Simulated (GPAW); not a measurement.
## Near-edge structure at the F K edge of KCrF3 (P4/mmm)

How do site, polarisation and core hole shape the F K edge of KCrF3 (P4/mmm)?

Program: GPAW 26.7.0. Level of theory: X-ray absorption from dipole matrix elements to empty bands, plane-wave PAW LDA. Results are calculated unless marked as measured.

**1. Set-up**

It takes space group P4/mmm (No. 123, tetragonal). Conventional cell: a = 4.094 Å, b = 4.094 Å, c = 4.601 Å, α = 90.00°, β = 90.00°, γ = 90.00°. Nearest to Cr lie 6 F at 2.05 to 2.30 Å. Nearest to K lie 12 F at 2.89 to 3.08 Å. F has 2 Cr at 2.05 Å and 4 K at 3.08 Å nearest. Nearest to F lie 2 Cr at 2.30 Å and 4 K at 2.89 Å. Farther neighbours and most contacts between anions are not listed.

Structure file:

```cif
data_structure
_symmetry_space_group_name_H-M 'P 1'
_symmetry_Int_Tables_number 1
_cell_length_a 4.0936
_cell_length_b 4.0936
_cell_length_c 4.6006
_cell_angle_alpha 90.000
_cell_angle_beta 90.000
_cell_angle_gamma 90.000
_cell_volume 77.10
loop_
_atom_site_label
_atom_site_type_symbol
_atom_site_fract_x
_atom_site_fract_y
_atom_site_fract_z
_atom_site_occupancy
Cr1 Cr 0.00000 0.00000 0.00000 1
K2 K 0.50000 0.50000 0.50000 1
F3 F 0.50000 0.00000 0.00000 1
F4 F 0.00000 0.50000 0.00000 1
F5 F 0.00000 0.00000 0.50000 1
```

**2. Ground state of the crystal**

A plain self-consistent run shows whether there is a gap and which moments survive; both decide the set-up of the core-hole run.

scf.py

```python
import numpy as np
from ase import Atoms
from ase.parallel import parprint, paropen
from gpaw import GPAW, PW, FermiDirac, Mixer, MixerDif, setup_paths
from gpaw.test import gen
setup_paths.insert(0, '.')
gen('F', name='nch1s', xcname='LDA', corehole=(1, 0, 0), write_xml=True)
from gpaw.mpi import world
world.barrier()

atoms = Atoms('CrKF3',
    cell=[[4.09361, 0, 0],
     [0, 4.09361, 0],
     [0, 0, 4.600637]],
    scaled_positions=[[0, 0, 0],
     [0.5, 0.5, 0.5],
     [0.5, 0, 0],
     [0, 0.5, 0],
     [0, 0, 0.5]],
    magmoms=[3.0, 0.0, 0.0, 0.0, 0.0],
    pbc=True)
atoms.calc = calc = GPAW(legacy_gpaw=True, mode=PW(500, force_complex_dtype=True), xc='LDA', setups={2: 'nch1s'},
    kpts={'size': (5, 5, 5), 'gamma': True}, occupations=FermiDirac(0.05),
    charge=0, mixer=MixerDif(0.05, 8, 50), maxiter=150,
    convergence={'density': 0.0001, 'eigenstates': 1e-6}, txt='scf.txt')
energy = atoms.get_potential_energy() + calc.get_reference_energy()
ef = calc.get_fermi_level()
out = dict(energy=energy, fermi=ef, forces=atoms.get_forces().tolist(), magmoms=atoms.get_magnetic_moments().tolist())
parprint(f'all-electron energy {energy:.4f} eV, Fermi level {ef:.4f} eV')
ev = np.array([[calc.get_eigenvalues(k, s) for k in range(len(calc.get_ibz_k_points()))] for s in range(calc.get_number_of_spins())])
out['homo'], out['lumo'], out['counts'] = ev[ev < ef].max(), ev[ev > ef].min(), sorted(set((ev < ef).sum((0, 2)).tolist()))
out['filled'] = (ev[:, 0] < ef).sum(1).tolist()
import json
with paropen('out.json', 'w') as f:
    json.dump(out, f)
```

Launch:

```bash
$ OMP_NUM_THREADS=1 mpirun -n 4 gpaw python scf.py
```

Numbers of over 12 decimals in the logs are rounded to 6 here.

Log:

```text
Input parameters:
  convergence: {density: 0.0001,
                eigenstates: 1e-06}
  kpts: {gamma: True,
         size: (5, 5, 5)}
  maxiter: 150
  mixer: {backend: pulay,
          beta: 0.05,
          method: difference,
          nmaxold: 8,
          weight: 50}
  mode: {ecut: 500.0,
         force_complex_dtype: True,
         name: pw}
  occupations: {fixmagmom: False,
                name: fermi-dirac,
                width: 0.05}
  setups: {2: nch1s}

Initialize ...

[... PAW data sets ...]

Reference energy: -52964.229720  # eV

Spin-polarized calculation.
Initial magnetic moment: 3.000000

[... convergence settings ...]
Symmetries present (total): 8
  [... symmetry matrices ...]

125 k-points: 5 x 5 x 5 Monkhorst-Pack grid
27 k-points in the irreducible part of the Brillouin zone
       k-points in crystal coordinates                weights
   0:     0.00000000    0.00000000    0.00000000          1/125
   1:     0.00000000    0.00000000    0.20000000          2/125
   2:     0.00000000    0.00000000    0.40000000          2/125
   3:     0.00000000    0.20000000    0.00000000          2/125
   4:     0.00000000    0.20000000    0.20000000          4/125
   5:     0.00000000    0.20000000    0.40000000          4/125
   6:     0.00000000    0.40000000    0.00000000          2/125
   7:     0.00000000    0.40000000    0.20000000          4/125
   8:     0.00000000    0.40000000    0.40000000          4/125
   9:     0.20000000    0.00000000    0.00000000          2/125
          ...
  26:     0.40000000    0.40000000    0.40000000          8/125

Wave functions: Plane wave expansion
  Cutoff energy: 500.000 eV
  Number of coefficients (min, max): 1942, 1981
  Pulay-stress correction: 0.000000 eV/Ang^3 (de/decut=0.000000)
  Using FFTW library
  Wavefunction extrapolation:
    Improved wavefunction reuse through dual PAW basis

Occupation numbers: Fermi-Dirac:
  width: 0.0500  # eV

Eigensolver
   Davidson(niter=2)

Densities:
  Coarse grid: 24*24*24 grid
  Fine grid: 48*48*48 grid
  Total Charge: 0.000000

Density mixing:
  Method: difference
  Backend: pulay
  Linear mixing parameter: 0.05
  old densities: 8
  Width of damping distribution: 1.1
  Damping of long wavelength oscillations: 50

[... Hamiltonian set-up ...]
Number of atoms: 5
Number of atomic orbitals: 26
Number of bands in calculation: 26
Number of valence electrons: 36
Bands to converge: occupied

... initialized

Initializing position-dependent things.

Density initialized from atomic densities
Creating initial wave functions:
  26 bands from LCAO basis set

Positions:
   0 Cr     0.000000    0.000000    0.000000    ( 0.0000,  0.0000,  3.0000)
   1 K      2.046805    2.046805    2.300318    ( 0.0000,  0.0000,  0.0000)
   2 F      2.046805    0.000000    0.000000    ( 0.0000,  0.0000,  0.0000)
   3 F      0.000000    2.046805    0.000000    ( 0.0000,  0.0000,  0.0000)
   4 F      0.000000    0.000000    2.300318    ( 0.0000,  0.0000,  0.0000)

Unit cell:
           periodic     x           y           z      points  spacing
  1. axis:    yes    4.093610    0.000000    0.000000    24     0.1706
  2. axis:    yes    0.000000    4.093610    0.000000    24     0.1706
  3. axis:    yes    0.000000    0.000000    4.600637    24     0.1917

  Lengths:   4.093610   4.093610   4.600637
  Angles:   90.000000  90.000000  90.000000

Effective grid spacing dv^(1/3) = 0.1773

iter:   1   -30.844476                   +2.9941
iter:   2   -31.265158   -1.17  -1.26    +3.6982
iter:   3   -30.420422   -1.09  -1.28    +4.0021
iter:   4   -30.313245   -1.73  -1.46    +3.9986
iter:   5   -30.345036   -1.45  -1.54    +4.0012
iter:   6   -30.378591   -1.26  -1.88    +3.9993
iter:   7   -30.237792   -1.91  -1.91    +4.0072
iter:   8   -30.238373   -1.93  -2.04    +3.9973
iter:   9   -30.238037c  -3.53  -2.68    +3.9997
iter:  10   -30.238511c  -3.68  -2.78    +3.9999
iter:  11   -30.238252c  -3.29  -2.81    +4.0000
iter:  12   -30.236693c  -4.15  -2.93    +4.0000
iter:  13   -30.236547c  -4.31  -3.24    +4.0000
iter:  14   -30.236530c  -4.98  -3.45    +4.0000
iter:  15   -30.236481c  -4.75  -3.68    +4.0000
iter:  16   -30.236479c  -5.61  -3.86    +4.0000
iter:  17   -30.236476c  -5.82  -3.90    +4.0000
iter:  18   -30.236488c  -5.89  -4.03c   +4.0000
iter:  19   -30.236484c  -6.08c -4.22c   +4.0000

Converged after 19 iterations.

Dipole moment: (0.000000, 0.000000, 0.000000) |e|*Ang

Total magnetic moment: (0.000000, 0.000000, 4.000000)
Local magnetic moments:
   0 Cr ( 0.000000,  0.000000,  3.487883)
   1 K  ( 0.000000,  0.000000,  0.000853)
   2 F  ( 0.000000,  0.000000,  0.020440)
   3 F  ( 0.000000,  0.000000,  0.020440)
   4 F  ( 0.000000,  0.000000,  0.015814)

Energy contributions relative to reference atoms: (reference = -52964.229720)

Kinetic:        +10.073942
Potential:      -14.009353
External:        +0.000000
XC:             -26.377661
Entropy (-ST):   -0.012837
Local:           +0.083007
SIC:             +0.000000
--------------------------
Free energy:    -30.242903
Extrapolated:   -30.236484

Spin contamination: 0.026515 electrons
Showing only first 2 kpts
                      Up                     Down
 Kpt  Band  Eigenvalues  Occupancy  Eigenvalues  Occupancy
  0    16      2.66443    1.00000      5.36626    0.00000
  0    17      2.77712    1.00000      5.81556    0.00000
  0    18      2.77712    1.00000      5.88848    0.00000
  0    19      3.40778    1.00000      5.88848    0.00000

  1    16      2.66905    1.00000      5.82943    0.00000
  1    17      2.89224    1.00000      5.95813    0.00000
  1    18      2.89224    1.00000      6.01153    0.00000
  1    19      3.74169    1.00000      6.01153    0.00000

Fermi level: 4.47742

No gap
No difference between direct/indirect transitions

Forces in eV/Ang:
  0 Cr    0.00000    0.00000    0.00000
  1 K     0.00000    0.00000    0.00000
  2 F    -0.00000    0.00000    0.00000
  3 F     0.00000    0.00000    0.00000
  4 F    -0.00000    0.00000    0.00000
Scalar-relativistic atomic LDA calculation for F (Fluorine, Z=9)
Core hole in 1s state (1s occupation: 2.0)
300 radial gridpoints.
|------------------------------------------------|
|------------------------------------------------|
[... the atom generator's iteration count ...]

Energy contributions:
-------------------------
Kinetic:      +98.924702
XC:            -9.628727
Potential:   -188.480882
-------------------------
Total:        -99.184907

state      eigenvalue         ekin         rmax
-----------------------------------------------
1s^2.0 :   -24.213779    36.855229        0.115
2s^2.0 :    -1.089490     4.159703        0.767
2p^5.0 :    -0.415007     3.378968        0.703
-----------------------------------------------
(units: Bohr and Hartree)

Generating PAW setup
Kinetic energy of the core from tauc = 73.784289
Cutoffs:
rc(s)=1.200
rc(p)=1.200
rc(d)=1.200
rc(vbar)=1.080
rc(comp)=1.200
rc(nct)=1.200

Kinetic energy of the core states: 73.710458
Charge: 0.0
Core electrons: 2.0
Valence electrons: 7.0
Pseudo-core charge: 0.000387
Shape function alpha=6.944
Pseudo-electron charge 6.013308
state    eigenvalue         norm
--------------------------------
2s(2) :    -1.089490     1.062936
*s    :    -0.089490
2p(5) :    -0.415007     0.777410
*p    :     0.584993
*d    :     0.000000
--------------------------------

Diagonalizing with gridspacing h=0.050

state   all-electron     PAW
-------------------------------
2s:      -1.089490    -1.091166
2p:      -0.415007    -0.417133
*d:                    0.051257
*f:                    0.077758
-------------------------------
all-electron energy -52994.4662 eV, Fermi level 4.4774 eV
```

Wall time 18 s (4 MPI ranks of Intel Xeon Platinum 8488C (Sapphire Rapids), shared host); peak memory 0.23 GiB.

The mesh shows no gap, so the system is treated as a metal and the core electron is put at the Fermi level (neutral cell).

Site moments (μB): 3.49, 0.00, 0.02, 0.02, 0.02.

**3. Spectrum without a core hole, F atom 5**

This cheap baseline ignores the attraction of the hole: it shows the absorber's empty states as they are in the ground state. The data set with a hole of occupation 0 only carries the core orbital.

The absorber has 2 Cr at 2.30 Å and 4 K at 2.89 Å (distorted octahedral, site symmetry 4/mmm).

xas.py

```python
import numpy as np
from ase import Atoms
from ase.parallel import parprint, paropen
from gpaw import GPAW, PW, FermiDirac, Mixer, MixerDif, setup_paths
from gpaw.test import gen
setup_paths.insert(0, '.')
gen('F', name='nch1s', xcname='LDA', corehole=(1, 0, 0), write_xml=True)
from gpaw.mpi import world
world.barrier()

atoms = Atoms('CrKF3',
    cell=[[4.09361, 0, 0],
     [0, 4.09361, 0],
     [0, 0, 4.600637]],
    scaled_positions=[[0, 0, 0],
     [0.5, 0.5, 0.5],
     [0.5, 0, 0],
     [0, 0.5, 0],
     [0, 0, 0.5]],
    magmoms=[3.0, 0.0, 0.0, 0.0, 0.0],
    pbc=True)
atoms.calc = calc = GPAW(legacy_gpaw=True, mode=PW(500, force_complex_dtype=True), xc='LDA', setups={4: 'nch1s'},
    kpts={'size': (7, 7, 6), 'gamma': True}, occupations=FermiDirac(0.1),
    charge=0, mixer=MixerDif(0.05, 8, 50), maxiter=150,
    convergence={'density': 0.0001, 'eigenstates': 1e-6}, txt='scf.txt')
energy = atoms.get_potential_energy() + calc.get_reference_energy()
ef = calc.get_fermi_level()
out = dict(energy=energy, fermi=ef, forces=atoms.get_forces().tolist(), magmoms=atoms.get_magnetic_moments().tolist())
parprint(f'all-electron energy {energy:.4f} eV, Fermi level {ef:.4f} eV')
ev = np.array([[calc.get_eigenvalues(k, s) for k in range(len(calc.get_ibz_k_points()))] for s in range(calc.get_number_of_spins())])
out['homo'], out['lumo'], out['counts'] = ev[ev < ef].max(), ev[ev > ef].min(), sorted(set((ev < ef).sum((0, 2)).tolist()))
out['filled'] = (ev[:, 0] < ef).sum(1).tolist()

from ase.units import Ha
from gpaw.xas import dipole_matrix_elements
nb = int(calc.get_number_of_electrons() / 2) + 54
top, nb = nb, nb + 8 + nb // 12
nscf = calc.fixed_density(kpts={'size': (5, 5, 5), 'gamma': True}, nbands=nb,
    convergence={'bands': top, 'eigenstates': 5e-3}, maxiter=60, txt='nscf.txt')
cell = atoms.cell.array
ops = [cell.T @ U.T @ np.linalg.inv(cell.T) for U in nscf.wfs.kd.symmetry.op_scc]
E = np.arange(-25, 34, 0.1)
fwhm = np.interp(E, [4, 25], [0.9, 3.5])
Y, X, zero, highest = 0, 0, 1e9, 1e9
for spin in range(nscf.get_number_of_spins()):
    wfs = nscf.wfs
    mine = wfs.bd.get_slice()  # this rank's bands
    A = dipole_matrix_elements(wfs.setups[4])
    eps = np.zeros((wfs.kd.nibzkpts, nb))
    d = np.zeros((3, A.shape[1], wfs.kd.nibzkpts, nb), complex)
    for kpt in wfs.kpt_u:
        if kpt.s == spin and 4 in kpt.P_ani:
            eps[kpt.k, mine] = kpt.eps_n * Ha
            d[:, :, kpt.k, mine] = (kpt.weight * wfs.nspins / 2) ** 0.5 * np.inner(A, kpt.P_ani[4])
    world.sum(eps)
    world.sum(d)
    T = np.einsum('amkn,bmkn->abkn', d, d.conj()).real
    T = sum(np.einsum('ai,ijkn,bj->abkn', R, T, R) for R in ops) / len(ops)
    empty = eps > ef
    zero, highest = min(zero, eps[empty].min()), min(highest, eps[:, top - 1].min())
    lines = [(eps, T, empty)] if spin == 0 else lines + [(eps, T, empty)]
for eps, T, empty in lines:
    f = np.einsum('aakn->akn', T).reshape(3, -1)
    x = eps.ravel() - zero
    w = np.interp(x, E, fwhm) / 2.35482
    g = np.exp(-0.5 * ((E[:, None] - x) / w) ** 2) / (w * (2 * np.pi) ** 0.5)
    Y = Y + (f * empty.ravel()) @ g.T
    X = X + (f * ~empty.ravel()) @ g.T
out.update(E=E.round(2).tolist(), xas=Y.tolist(), xes=X.tolist(), zero=zero, valid=highest - zero, nk=len(eps), nb=nb)
for i in range(0, len(E), 10):
    parprint(f'{E[i]:7.2f}', *(f'{v:10.3e}' for v in Y[:, i]))
import json
with paropen('out.json', 'w') as f:
    json.dump(out, f)
```

Launch:

```bash
$ OMP_NUM_THREADS=1 mpirun -n 4 gpaw python xas.py
```

Log:

```text
Input parameters:
  convergence: {density: 0.0001,
                eigenstates: 1e-06}
  kpts: {gamma: True,
         size: (7, 7, 6)}
  maxiter: 150
  mixer: {backend: pulay,
          beta: 0.05,
          method: difference,
          nmaxold: 8,
          weight: 50}
  mode: {ecut: 500.0,
         force_complex_dtype: True,
         name: pw}
  occupations: {fixmagmom: False,
                name: fermi-dirac,
[...]
2s:      -1.089490    -1.091166
2p:      -0.415007    -0.417133
*d:                    0.051257
*f:                    0.077758
-------------------------------
all-electron energy -52994.4731 eV, Fermi level 4.4177 eV
 -25.00 3.159e-252 3.159e-252 2.954e-252
 -24.00 1.806e-242 1.806e-242 1.644e-242
 -23.00 6.577e-233 6.577e-233 5.831e-233
 -22.00 1.526e-223 1.526e-223 1.318e-223
[...]
32.00  7.774e-05  7.774e-05  1.318e-04
  33.00  6.313e-05  6.313e-05  9.601e-05
[key lines of the parts left out:]
Converged after 21 iterations.
Dipole moment: (0.000000, 0.000000, 0.000000) |e|*Ang
Free energy:    -30.260162
Fermi level: 4.41770
```

The job ended after 36 s (4 MPI ranks; peak memory 0.31 GiB; 2.4 min of CPU time).

The F K spectrum, F atom 5, no core hole (energy from the lowest empty level; intensity scaled to a mean of 1 over the first 20 eV; polarised curves are means over the symmetry-equivalent atoms):

```
E (eV)  isotropic  ε ⊥ c  ε ∥ c
  -2.0       0.00   0.00   0.00
  -1.5       0.00   0.00   0.00
  -1.0       0.01   0.00   0.02
  -0.5       0.15   0.00   0.43
   0.0       0.55   0.01   1.64
   0.5       0.60   0.01   1.79
   1.0       0.31   0.10   0.73
   1.5       0.45   0.53   0.30
   2.0       0.82   0.85   0.75
   2.5       0.83   0.49   1.52
   3.0       1.05   0.39   2.35
   3.5       0.95   0.62   1.62
   4.0       0.86   0.74   1.11
   4.5       1.18   1.05   1.44
   5.0       1.49   1.50   1.48
   5.5       1.55   1.57   1.51
   6.0       1.70   1.63   1.83
   6.5       2.02   2.21   1.65
   7.0       2.30   2.90   1.11
   7.5       1.94   2.37   1.06
   8.0       1.35   1.28   1.49
   8.5       1.24   0.84   2.04
   9.0       1.37   0.82   2.45
   9.5       1.41   0.88   2.47
  10.0       1.36   0.97   2.16
  10.5       1.27   1.01   1.79
  11.0       1.12   0.92   1.53
  11.5       0.92   0.71   1.36
  12.0       0.72   0.48   1.20
  12.5       0.54   0.31   0.99
  13.0       0.39   0.22   0.72
  13.5       0.30   0.21   0.47
  14.0       0.27   0.25   0.30
  14.5       0.30   0.34   0.22
  15.0       0.40   0.49   0.22
  15.5       0.56   0.70   0.26
  16.0       0.74   0.95   0.31
  16.5       0.92   1.20   0.35
  17.0       1.06   1.40   0.37
  17.5       1.12   1.50   0.36
  18.0       1.10   1.48   0.34
  18.5       1.02   1.37   0.31
  19.0       0.91   1.21   0.31
  19.5       0.81   1.05   0.33
  20.0       0.73   0.91   0.38
  20.5       0.69   0.80   0.46
  21.0       0.67   0.74   0.54
  21.5       0.68   0.71   0.62
  22.0       0.71   0.72   0.69
  22.5       0.74   0.74   0.75
  23.0       0.77   0.76   0.79
  23.5       0.80   0.78   0.82
  24.0       0.82   0.81   0.84
  24.5       0.84   0.83   0.87
  25.0       0.87   0.86   0.90
  25.5       0.91   0.89   0.96
  26.0       0.97   0.92   1.06
  26.5       1.03   0.96   1.18
  27.0       1.10   0.99   1.31
  27.5       1.17   1.03   1.44
  28.0       1.23   1.07   1.56
  28.5       1.28   1.09   1.65
  29.0       1.32   1.11   1.73
  29.5       1.34   1.11   1.78
  30.0       1.34   1.10   1.81
  30.5       1.31   1.06   1.80
  31.0       1.26   1.01   1.75
  31.5       1.18   0.95   1.64
```

Main maxima below 24 eV (height): 0.3 eV (0.66), 3.2 eV (1.07), 7.0 eV (2.30), 9.4 eV (1.41) and 17.6 eV (1.12). A K edge sees empty p states; the first features are F p mixed into the empty d states of the Cr neighbours, and the broad ones above probably into the cations' higher empty bands.

The same matrix elements for filled bands give the F K emission of F atom 5 (ground-state approximation; energy from the lowest empty level, largest value 1):

```
E (eV)  emission
-24.00      0.00
-23.25      0.00
-22.50      0.00
-21.75      0.00
-21.00      0.00
-20.25      0.00
-19.50      0.00
-18.75      0.00
-18.00      0.00
-17.25      0.00
-16.50      0.00
-15.75      0.00
-15.00      0.00
-14.25      0.00
-13.50      0.00
-12.75      0.00
-12.00      0.00
-11.25      0.00
-10.50      0.00
 -9.75      0.00
 -9.00      0.00
 -8.25      0.01
 -7.50      0.07
 -6.75      0.32
 -6.00      0.60
 -5.25      0.87
 -4.50      0.07
 -3.75      0.00
 -3.00      0.00
 -2.25      0.00
 -1.50      0.01
 -0.75      0.01
  0.00      0.00
  0.75      0.00
  1.50      0.00
  2.25      0.00
  3.00      0.00
```

Emission maxima: -5.4 eV (1.00).

**4. Reference energy of the supercell**

The photon energy needs a difference of total energies, so the cell and mesh of the coming hole run are first run without a hole.

scf.py, as its differences from that of step 2:

```diff
@@ -10,15 +10,20 @@
 
-atoms = Atoms('CrKF3',
-    cell=[[4.09361, 0, 0],
-     [0, 4.09361, 0],
-     [0, 0, 4.600637]],
+atoms = Atoms('Cr2K2F6',
+    cell=[[-4.09361, 4.09361, 0],
+     [-4.09361, -4.09361, 0],
+     [4.09361, 0, 4.600637]],
     scaled_positions=[[0, 0, 0],
-     [0.5, 0.5, 0.5],
-     [0.5, 0, 0],
-     [0, 0.5, 0],
-     [0, 0, 0.5]],
-    magmoms=[3.0, 0.0, 0.0, 0.0, 0.0],
+     [0.5, 0.5, 0],
+     [0.25, 0.75, 0.5],
+     [0.75, 0.25, 0.5],
+     [0.75, 0.75, 0],
+     [0.25, 0.25, 0],
+     [0.25, 0.75, 0],
+     [0.75, 0.25, 0],
+     [0.25, 0.25, 0.5],
+     [0.75, 0.75, 0.5]],
+    magmoms=[3.0, 3.0, 0.0, 0.0, 0.0, 0.0, 0.0, 0.0, 0.0, 0.0],
     pbc=True)
-atoms.calc = calc = GPAW(legacy_gpaw=True, mode=PW(500, force_complex_dtype=True), xc='LDA', setups={2: 'nch1s'},
-    kpts={'size': (5, 5, 5), 'gamma': True}, occupations=FermiDirac(0.05),
+atoms.calc = calc = GPAW(legacy_gpaw=True, mode=PW(500, force_complex_dtype=True), xc='LDA', setups={4: 'nch1s'},
+    kpts={'size': (4, 4, 4), 'gamma': True}, occupations=FermiDirac(0.1),
     charge=0, mixer=MixerDif(0.05, 8, 50), maxiter=150,
```

Launch:

```bash
$ OMP_NUM_THREADS=1 mpirun -n 4 gpaw python scf.py
```

Log:

```text
Input parameters:
  convergence: {density: 0.0001,
                eigenstates: 1e-06}
  kpts: {gamma: True,
         size: (4, 4, 4)}
  maxiter: 150
  mixer: {backend: pulay,
          beta: 0.05,
          method: difference,
          nmaxold: 8,
          weight: 50}
  mode: {ecut: 500.0,
         force_complex_dtype: True,
         name: pw}
  occupations: {fixmagmom: False,
                name: fermi-dirac,
[...]
<dir> UserWarning: Initial realspace grid (30,30,32) inconsistent with symmetries.
  warnings.warn(
<dir> UserWarning: Using symmetrized grid: (32,32,32).

  warnings.warn('Using symmetrized grid: ({},{},{}).\n'.format(*N_c))
<dir> UserWarning: Initial realspace grid (30,30,32) inconsistent with symmetries.
  warnings.warn(
<dir> UserWarning: Using symmetrized grid: (32,32,32).

  warnings.warn('Using symmetrized grid: ({},{},{}).\n'.format(*N_c))
all-electron energy -105988.9481 eV, Fermi level 4.4017 eV
[key lines of the parts left out:]
Converged after 21 iterations.
Dipole moment: (0.000002, -0.000000, 0.000000) |e|*Ang
Free energy:    -60.521841
Fermi level: 4.40171
```

Elapsed: 49 s, on 4 MPI ranks; peak memory 0.35 GiB.

Reference energy: -105988.948 eV with the cores included.

(Part 1 of 3 ends here.)

[Banner, clock and machine lines of the logs are left out without a mark of their own.]

[Logs are printed without paths, hosts, clocks, repeated set-up lines and the standing remarks that a program may print on its own settings, such as how far it seeks lower states.]

[Hosts, paths, dates, database ids (printed as entryN), source tags and the programs' standing remarks are cut or masked in the printed files.]

[Lists of maxima count a maximum above −3 eV only where it reaches 4 % of the highest in the window and stands out from its surroundings by 2 % of it (1.5 % where it reaches 55 %); shoulders and weaker maxima are passed over, and of the rest the first, up to two pre-edge ones and the few strongest are named.]
